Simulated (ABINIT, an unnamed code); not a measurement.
## Quasiparticle gap of SnS2 (Berndtite-2T) in ABINIT

How does a plane-wave GW calculation on SnS2 (Berndtite-2T) run from the first input to the gap?

Calculated with ABINIT 10.8.3; PBE and many-body steps on it, plane waves.

The database entry behind the starting cell differs from later determinations by our own check (c about 0.5 % short), so it need not match the best structure at ambient conditions.

## 1. Starting point

Symmetry: P-3m1, No. 164, trigonal system. The conventional cell has a = 3.639 Å, b = 3.639 Å, c = 5.868 Å, α = 90.00°, β = 90.00°, γ = 120.00°. Nearest to Sn lie 6 S at 2.56 Å. S has 3 Sn at 2.56 Å nearest. Farther neighbours and most contacts between anions are not listed.

The cell and positions come from the Crystallography Open Database and are kept as given unless a step says otherwise.

## 2. Ground state

This step: ABINIT 10.8.3; DFT, PBE, plane waves, norm-conserving pseudopotentials.

The ground-state density comes first.

The input, run.abi:

```
acell 3*1.0 Angstrom
rprim 
  3.639000000016 -0.000000000004 0.000000000000
  -1.819500000005 3.151466444388 0.000000000000
  0.000000000000 0.000000000000 5.868000000000
ntypat 2
znucl 50 16
natom 3
typat 1 2 2
xred 
  0.000000000000 0.000000000000 0.000000000000
  0.333333333333 0.666666666667 0.250000000000
  0.666666666667 0.333333333333 0.750000000000
pp_dirpath "pseudos"
pseudos "Sn.upf, S.upf"
ecut 38
ngkpt 6 6 4
nshiftk 1
shiftk 0 0 0
kptopt 1
chksymbreak 0
nband 22
occopt 1
tolvrs 1e-10
nstep 60
prtwf 0
optforces 0
optstress 0
indata_prefix "in"
outdata_prefix "out"
tmpdata_prefix "tmp"
```

The run is started by

```bash
$ OMP_NUM_THREADS=1 mpirun -n 8 abinit run.abi > log
```

Numbers of over 12 decimals in the logs are rounded to 6 here.

The program printed:

```text
.Version 10.8.3 of ABINIT. v10.8.2 released Aug 2026.

 Symmetries : space group P-3 m 1 (#164); Bravais hP (primitive hexag.)
================================================================================
 Values of the parameters that define the memory need of the present run
     intxc =       0    ionmov =       0      iscf =       7    lmnmax =       6
     lnmax =       6     mgfft =      64  mpssoang =       3    mqgrid =    3078
     natom =       3  nloc_mem =       1    nspden =       1   nspinor =       1
    nsppol =       1      nsym =      12    n1xccc =    2501    ntypat =       2
    occopt =       1   xclevel =       2
-    mband =          22        mffmem =           1         mkmem =           3
       mpw =        5137          nfft =      102400          nkpt =          24
================================================================================
  Rough estimation (10% accuracy) of disk space for files :
================================================================================

--------------------------------------------------------------------------------
------------- Echo of variables that govern the present computation ------------
--------------------------------------------------------------------------------
 -outvars: echo values of preprocessed input variables --------
            acell      1.8897261259E+00  1.8897261259E+00  1.8897261259E+00 Bohr

      chksymbreak           0
             ecut      3.80000000E+01 Hartree
-          fftalg         312

              ixc     -101130
              kpt      0.00000000E+00  0.00000000E+00  0.00000000E+00
                       1.66666667E-01  0.00000000E+00  0.00000000E+00
                       3.33333333E-01  0.00000000E+00  0.00000000E+00
                       5.00000000E-01  0.00000000E+00  0.00000000E+00
                       1.66666667E-01  1.66666667E-01  0.00000000E+00
                       3.33333333E-01  1.66666667E-01  0.00000000E+00
                       3.33333333E-01  3.33333333E-01  0.00000000E+00
                       0.00000000E+00  0.00000000E+00  2.50000000E-01
                       1.66666667E-01  0.00000000E+00  2.50000000E-01
   [... 13 further rows ...]
                       3.33333333E-01  1.66666667E-01  5.00000000E-01
                       3.33333333E-01  3.33333333E-01  5.00000000E-01
         kptrlatt        6    0    0      0    6    0      0    0    4
          kptrlen      4.12602802E+01
P           mkmem           3
            natom           3
            nband          22
            ngfft          40      40      64
             nkpt          24
            nstep          60
             nsym          12
           ntypat           2
              occ      2.000000  2.000000  2.000000  2.000000  2.000000  2.000000
                       2.000000  2.000000  2.000000  2.000000  2.000000  2.000000
                       2.000000  2.000000  2.000000  2.000000  2.000000  0.000000
                       0.000000  0.000000  0.000000  0.000000
        optforces           0
        optstress           0
            prtwf           0
            rprim      3.6390000000E+00 -4.0000000000E-12  0.0000000000E+00
[...]
spgroup         164

           tolvrs      1.00000000E-10

             xred      0.0000000000E+00  0.0000000000E+00  0.0000000000E+00
[...]
znucl       50.00000   16.00000

================================================================================

 chkinp: Checking input parameters for consistency.

================================================================================
== DATASET  1 ==================================================================
-   mpi_nproc: 8, omp_nthreads: 1 (-1 if OMP is not activated)

--- !DatasetInfo
iteration_state: {dtset: 1, }
dimensions: {natom: 3, nkpt: 24, mband: 22, nsppol: 1, nspinor: 1, nspden: 1, mpw: 5137, }
cutoff_energies: {ecut:  38.0, pawecutdg:  -1.0, }
electrons: {nelect:   3.40000000E+01, charge:   0.00000000E+00, occopt:   1.00000000E+00, tsmear:   1.00000000E-02, }

 Real(R)+Recip(G) space primitive vectors, cartesian coordinates (Bohr,Bohr^-1):
 R(1)=  6.8767134  0.0000000  0.0000000  G(1)=  0.1454183  0.0839573  0.0000000
 R(2)= -3.4383567  5.9554085  0.0000000  G(2)=  0.0000000  0.1679146  0.0000000
 R(3)=  0.0000000  0.0000000 11.0889129  G(3)=  0.0000000  0.0000000  0.0901802
 Unit cell volume ucvol=  4.5413131E+02 bohr^3
 Angles (23,13,12)=  9.00000000E+01  9.00000000E+01  1.20000000E+02 degrees

 getcut: wavevector=  0.0000  0.0000  0.0000  ngfft=  40  40  64
         ecut(hartree)=     38.000   => boxcut(ratio)=   2.07986

--- Pseudopotential description ------------------------------------------------
- Sn Generated using ONCVPSP code by D. R. Hamann
- 50.00000  22.00000  171031                  znucl, zion, pspdat
12 -101130 2 -1 1628                          pspcod,pspxc,lmax,lloc,mmax
     nproj     2     2     2
  pspatm : epsatm=   27.31087254
         --- l  ekb(1:nproj) -->
[...]
pspatm: atomic psp has been read  and splines computed

- S Generated using ONCVPSP code by D. R. Hamann
- 16.00000   6.00000  220131                  znucl, zion, pspdat
12 -101130 2 -1 1148                          pspcod,pspxc,lmax,lloc,mmax
     nproj     2     2     2
  pspatm : epsatm=    9.04179067
         --- l  ekb(1:nproj) -->
[...]
pspatm: atomic psp has been read  and splines computed

   1.54341143E+03                                ecore*ucvol(ha*bohr**3)
--------------------------------------------------------------------------------

_setup2: Arith. and geom. avg. npw (full set) are    5081.979    5081.955

================================================================================

--- !BeginCycle
iteration_state: {dtset: 1, }
solver: {iscf: 7, nstep: 60, nline: 4, wfoptalg: 0, }
tolerances: {tolvrs: 1.00E-10, }

     iter   Etot(hartree)      deltaE(h)  residm     vres2
 ETOT  1  -243.09559311111    -2.431E+02 3.135E-01 3.177E+02
 ETOT  2  -243.60106327769    -5.055E-01 2.625E-02 7.136E+01
 ETOT  3  -243.60848805331    -7.425E-03 1.358E-03 1.043E+00
 ETOT  4  -243.60855141526    -6.336E-05 9.479E-04 7.128E-02
 ETOT  5  -243.60855426352    -2.848E-06 2.441E-03 2.018E-02
 ETOT  6  -243.60855780929    -3.546E-06 7.757E-04 3.293E-03
 ETOT  7  -243.60855805948    -2.502E-07 1.059E-03 6.558E-05
 ETOT  8  -243.60855806143    -1.949E-09 2.027E-04 2.770E-05
 ETOT  9  -243.60855806284    -1.411E-09 2.233E-04 8.675E-08
 ETOT 10  -243.60855806286    -1.796E-11 5.654E-05 2.955E-09
 ETOT 11  -243.60855806287    -9.635E-12 4.035E-05 5.027E-11

 At SCF step   11       vres2   =  5.03E-11 < tolvrs=  1.00E-10 =>converged.

--- !ResultsGS
iteration_state: {dtset: 1, }
comment   : Summary of ground state results
lattice_vectors:
- [  6.8767134,  -0.0000000,   0.0000000, ]
- [ -3.4383567,   5.9554085,   0.0000000, ]
- [  0.0000000,   0.0000000,  11.0889129, ]
lattice_lengths: [   6.87671,    6.87671,   11.08891, ]
lattice_angles: [ 90.000,  90.000, 120.000, ] # degrees, (23, 13, 12)
lattice_volume:   4.5413131E+02
convergence: {deltae: -9.635E-12, res2:  5.027E-11, residm:  4.035E-05, diffor:  0.000E+00, }
etotal    :  -2.43608558E+02
entropy   :   0.00000000E+00
fermie    :   1.78658555E-01
cartesian_stress_tensor: null
pressure_GPa: null
xred      :
- [  0.0000E+00,   0.0000E+00,   0.0000E+00, Sn]
- [  3.3333E-01,   6.6667E-01,   2.5000E-01,  S]
- [  6.6667E-01,   3.3333E-01,   7.5000E-01,  S]
cartesian_forces: null
force_length_stats: {min: null, max: null, mean: null, }

 Integrated electronic density in atomic spheres:
 ------------------------------------------------
 Atom  Sphere_radius  Integrated_density
[...]
2        2.00000          3.88071447
    3        2.00000          3.88071447
================================================================================

 ----iterations are completed or convergence reached----

 Mean square residual over all n,k,spin=   19.239E-08; max=  40.351E-06
 reduced coordinates (array xred) for    3 atoms
       0.000000000000      0.000000000000      0.000000000000
       0.333333333333      0.666666666667      0.250000000000
       0.666666666667      0.333333333333      0.750000000000
 rms dE/dt=  0.0000E+00; max dE/dt=  0.0000E+00; dE/dt below (all hartree)
    1       0.000000000000      0.000000000000      0.000000000000
    2       0.000000000000      0.000000000000      0.000000000000
    3       0.000000000000      0.000000000000      0.000000000000

 cartesian coordinates (angstrom) at end:
    1      0.000000     0.000000     0.000000
    2      2e-12     2.100978     1.467000
    3      1.819500     1.050489     4.401000
 length scales=  1.889726125908  1.889726125908  1.889726125908 bohr
              =  1.000000000000  1.000000000000  1.000000000000 angstroms
 prteigrs : about to open file out_EIG
 Fermi (or HOMO) energy (hartree) =   0.17866   Average Vxc (hartree)=  -0.36254
 Eigenvalues (hartree) for nkpt=  24  k points:
 kpt#   1, nband= 22, wtk=  0.00694, kpt=  0.0000  0.0000  0.0000 (reduced coord)
  -4.56227   -2.93695   -2.93695   -2.93674   -0.59303   -0.59303   -0.59136   -0.59033
  -0.59033   -0.33160   -0.25474   -0.02983    0.15448    0.15448    0.16447    0.16447
   0.17866    0.25094    0.31295    0.37835    0.37835    0.50567
 prteigrs : prtvol=0 or 1, do not print more k-points.

--- !EnergyTerms
iteration_state     : {dtset: 1, }
comment             : Components of total free energy in Hartree
kinetic             :  8.49631879965579E+01
hartree             :  1.00382262261012E+02
xc                  : -3.33464999965451E+01
Ewald energy        : -1.11605022302957E+02
psp_core            :  3.39860163981790E+00
local_psp           : -2.84323258713377E+02
non_local_psp       : -3.07782894738022E+00
total_energy        : -2.43608558062872E+02
total_energy_eV     : -6.62892656627529E+03
band_energy         : -3.27414052658095E+01

== END DATASET(S) ==============================================================
================================================================================

 -outvars: echo values of variables after computation  --------
           etotal     -2.4360855806E+02
            nband          22
             nkpt          24
          spgroup         164
 [... the other variables as echoed above ...]

 Calculation completed.
```

The job ended after 16 s (8 MPI ranks of Arm Neoverse V1, shared host; peak memory 0.65 GiB; 2.1 min of CPU time).

This step gave:

| Item | Value |
| --- | --- |
| total energy | -6628.9266 eV |
| gap | 1.461 eV |
| k of the valence top | 0, 0, 0 |
| k of the conduction bottom | 0.5, 0, 0.25 |
| least direct gap | 1.946 eV |

The gap is indirect, with the least direct gap 0.49 eV higher.

(Continued in part 2 of 3.)

[Paths, hosts, dates, memory and timing lines, banners, echoed tables and standing remarks are left out of the program output.]

[Logs are printed without paths, hosts, clocks, repeated set-up lines and the standing remarks that a program may print on its own settings, such as how far it seeks lower states.]

[Runs of the session that timed out or met a known fault of the program may be left out.]

[Hosts, paths, dates, database ids (printed as entryN), source tags and the programs' standing remarks are cut or masked in the printed files.]

[G0W0 gaps are taken among the corrected bands and points alone; a level outside them can change the order at an edge.]

[Where the unnamed code stands beside ABINIT at settings called matched, ABINIT's density can come from a denser mesh and the files from another edition; pairs whose starting gaps differed by over 0.03 eV were left out, so agreement reads better than it is.]
